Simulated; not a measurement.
# Effective band structure of Li3BrO with Cl on a Br site, part 3 of 3

Aim: the bands of Li3BrO with Cl on a Br site unfolded onto the small cell's zone, to see what the defect does to them.

DFT, PBE, plane-wave PAW, default files, scalar-relativistic.

So far. Step 2 (The host crystal): At -2.3 GPa the cell is away from the equilibrium volume of this level: left free, it would shrink.

## Step 4: Unfolding onto the small cell (continued)

The intensity has structure finer than the step of the table below, so its rows give means over 1 eV, whole bins alone (the curve runs from -16.8 to 1.44 eV). Peaks (eV: height): Br K-beta valence -3.0: 100.0; Br L3-N1 -14.4: 99.9; Cl K-beta -3.4: 99.6; Cl L2,3 -14.5: 99.3; O K -0.8: 99.6.

Shapes are the site's partial DOS without matrix elements, which overweights lines from ligand s bands. The intensity by emission energy less the core level's binding energy, zero at the valence-band maximum; means over each step; values in % of the unpolarised maximum:

```
emission energy less the core level's binding energy (eV)  Br K-beta valence  Br L3-N1  Cl K-beta  Cl L2,3     O K
                                                      -16               1.21      19.9      0.154     4.23  0.0156
                                                      -15               1.42      62.7      0.186     40.6  0.0285
                                                      -14               1.69      79.9      0.223     42.0  0.0305
                                                      -13               2.02      27.0      0.262     4.15  0.0232
                                                      -12               2.48      10.2      0.323     1.38  0.0265
                                                      -11               3.11      5.15      0.410    0.688  0.0318
                                                      -10               4.03      3.10      0.539    0.413  0.0393
                                                       -9               5.43      2.07      0.741    0.276  0.0501
                                                       -8               7.70      1.49       1.09    0.197  0.0665
                                                       -7               11.7      1.13       1.75    0.149  0.0931
                                                       -6               19.7     0.921       3.32    0.118   0.143
                                                       -5               37.5     0.835       8.99   0.0988   0.275
                                                       -4               72.6      1.08       52.4    0.164    2.24
                                                       -3               97.5      1.59       84.9    0.630    4.88
                                                       -2               77.8      1.23       33.5    0.157    3.44
                                                       -1               48.5      1.61       13.5    0.654    60.2
                                                        0               30.9      1.07       8.23    0.179    34.7
```

Broadened DOS, unweighted empty DOS against E, zero at the valence-band maximum; read off at these points:

E (eV), broadened DOS, unweighted empty DOS (states/eV/cell) and a bar:
```
    -0.96        0.0 
    -0.76        0.0 
    -0.56        0.0 
    -0.36        0.0 
    -0.16        0.0 
     0.04        0.0 
     0.24        0.0 
     0.44        0.0 
     0.64        0.0 
     0.84        0.0 
     1.04        0.0 
     1.24        0.0 
     1.44        0.0 
     1.64        0.0 
     1.84        0.0 
     2.04        0.0 
     2.24        0.0 
     2.44        0.0 
     2.64        0.0 
     2.84        0.0 
     3.04        0.0 
     3.24        0.0 
     3.44        0.0 
     3.64        0.0 
     3.84        0.1 
     4.04        0.2 #
     4.24        0.6 ##
     4.44        1.3 ####
     4.64        2.0 ######
     4.84        3.2 #########
     5.04        5.0 ###############
     5.24        6.2 ##################
     5.34        6.2 ##################
     5.44        5.8 #################
     5.64        4.3 #############
     5.84        4.3 #############
     6.04        7.1 #####################
     6.24        9.9 #############################
     6.44       10.1 ##############################
```

The spectra weight each projected shell by its atomic cross section (Dirac–Hartree–Slater) and angular factor, for linear light with the analyser at 54.7° from the polarisation. Broadening, on top of any smearing of the DOS itself: a Gaussian of 0.1 eV and a Lorentzian of 0.1 eV plus 0.03 times the binding energy (full widths), Fermi edge at 20 K. Curves are cut 10 eV under the photon energy, above any shell that the free atom's threshold puts out of reach, or at the lower edge of the window: 11.2 eV at 21.2 eV, 16.8 eV at 40.8 eV, 16.8 eV at 1486.7 eV and 16.8 eV at 5950 eV. A star in tables and legends marks shells that hold the states left over by the projection (1.4 % of the filled ones), a stand-in for orbitals that the files don't project on. Dipole terms alone, which is rough above 3 keV; no background, satellites or final-state effects.

How the area divides among the shells (%):

```
shell  21.2 eV  40.8 eV  1486.7 eV  5950 eV
Br 4s      0.0      0.8       20.0     39.0
Br 4p     41.3      8.0       42.9     38.1
Cl 3s      0.0      0.8        6.8      7.8
Cl 3p     11.9      1.6        6.3      2.1
 O 2s      0.0      6.8       19.9     12.3
 O 2p     45.8     80.7        4.0      0.6
```

States with weight above 0.08 nearest the zero at Γ of the zone, within the window kept, -3.8 to 7.6 eV (levels that the program groups as degenerate share a row):

```
E (eV)  weight, total  spin
 -2.83           2.92  down
 -2.83           2.92    up
 -0.46           2.84  down
 -0.46           2.84    up
 -0.08           0.14  down
 -0.08           0.14    up
  4.00           0.90  down
  4.00           0.90    up
  4.28           0.10  down
  4.28           0.10    up
```

States with weight above 0.08 nearest the zero at X of the zone, within the window kept, -3.8 to 7.6 eV (levels that the program groups as degenerate share a row):

```
E (eV)  weight, total  spin
 -2.09           1.00  down
 -2.09           1.00    up
 -1.04           1.00  down
 -1.04           1.00    up
 -1.04           0.33  down
 -1.04           0.33    up
 -1.03           1.00  down
 -1.03           1.00    up
 -0.99           0.67  down
 -0.99           0.67    up
```

States with weight above 0.08 nearest the zero at M of the zone, within the window kept, -3.8 to 7.6 eV (levels that the program groups as degenerate share a row):

```
E (eV)  weight, total  spin
 -1.99           0.97  down
 -1.99           0.97    up
 -0.87           0.33  down
 -0.87           0.33    up
 -0.85           0.67  down
 -0.85           0.67    up
 -0.08           0.95  down
 -0.08           0.95    up
  0.00           1.00  down
  0.00           1.00    up
```

States with weight above 0.08 nearest the zero at R of the zone, within the window kept, -3.8 to 7.6 eV (levels that the program groups as degenerate share a row):

```
E (eV)  weight, total  spin
 -3.51           1.26  down
 -3.51           1.26    up
 -3.46           1.70  down
 -3.46           1.70    up
 -0.78           3.00  down
 -0.78           3.00    up
```

The largest force component on a free atom is 0.001 eV/Å, so the atoms are at rest for these settings too. The starting moments died away, so the state found is non-magnetic.

## Step 5: What came out

```yaml
least_gap_of_the_main_run_on_its_meshes_and_path: 4.00 eV
valence_top_among_the_solved_points: 0.00 eV, weight 0.33 at (0.00, 0.50, 0.50) of the small cell's zone
conduction_bottom_among_the_solved_points: 4.00 eV, weight 0.90 at (0.00, 0.00, 0.00) of the small cell's zone
weight_of_the_stored_levels_near_the_edges_6_ev_each_way_at_most_held_by_levels_of_under_half_a_state: 15 %, in 14.1 levels a point
strongest_listed_peak_within_13_ev_of_the_zero_at_1486p7_ev: 3.5 eV binding, mostly Br 4p
strongest_listed_peak_within_13_ev_of_the_zero_at_21p2_ev: 0.8 eV binding, mostly O 2p
```

In Li3BrO with Cl on a Br site, 68 % of the unfolded weight of the stored levels near the edges (6 eV each way at most) lies in levels of weight 0.8 or more, which follow one band of the small cell, and 15 % in levels under 0.5 (counting the strongest levels, 40 or so a point); close or degenerate levels can share a band's weight without a visible splitting, and the cell has a gap of 4.00 eV. At 21.2 eV the valence spectrum has its highest listed peaks within 10.8 eV at 0.5 eV (O 2p), 0.8 eV (O 2p), 2.6 eV (Br 4p), 3.1 eV (Br 4p) and 3.5 eV (Br 4p). At 1486.7 eV the valence spectrum has its highest listed peaks within 13 eV at 0.5 eV (Br 4p), 2.5 eV (Br 4p), 3.1 eV (Br 4p) and 3.5 eV (Br 4p), and the deeper Br 4s line at 14.4 eV is higher still. The shell named is the one with most of the intensity, cross sections included, not always the one with most states there. The spectra rest on a 4×4×4 mesh, so closely spaced maxima can be ripples of the mesh. Semilocal Kohn–Sham gaps are too small. Point labels of the unfolded spectra are those of the small cell's ideal zone; band tables of other cells use their own zones, and a strained cell shifts the points a little. One cell of 20 atoms and one direction of each star were sampled; over many such cells the split levels would merge into broadened bands.

What the underlying runs cost (cutoff 420 eV), all on 2 threads of Arm Neoverse V1, shared host:

| run | level | formula | atoms | k-mesh | wall time |
| --- | --- | --- | --- | --- | --- |
| SCF | PBE | Li3BrO | 5 | 6×6×6 | 0.81 s |
| relaxation of atoms | PBE, spin-polarised | Li12Br3ClO4 | 20 | 4×4×4 | 52 s |
| SCF, states at listed k-points and DOS | PBE, spin-polarised | Li12Br3ClO4 | 20 | 4×4×4 | 2.1 min |

[Logs are printed without paths, hosts, clocks, repeated set-up lines and the standing remarks that a program may print on its own settings, such as how far it seeks lower states.]

[Hosts, paths, dates, database ids (printed as entryN), source tags and the programs' standing remarks are cut or masked in the printed files.]

[Maps of the electrostatic potential energy from the program leave out the sawtooth potential of an applied field or a dipole correction, so their vacuum need not be flat; work functions include it.]
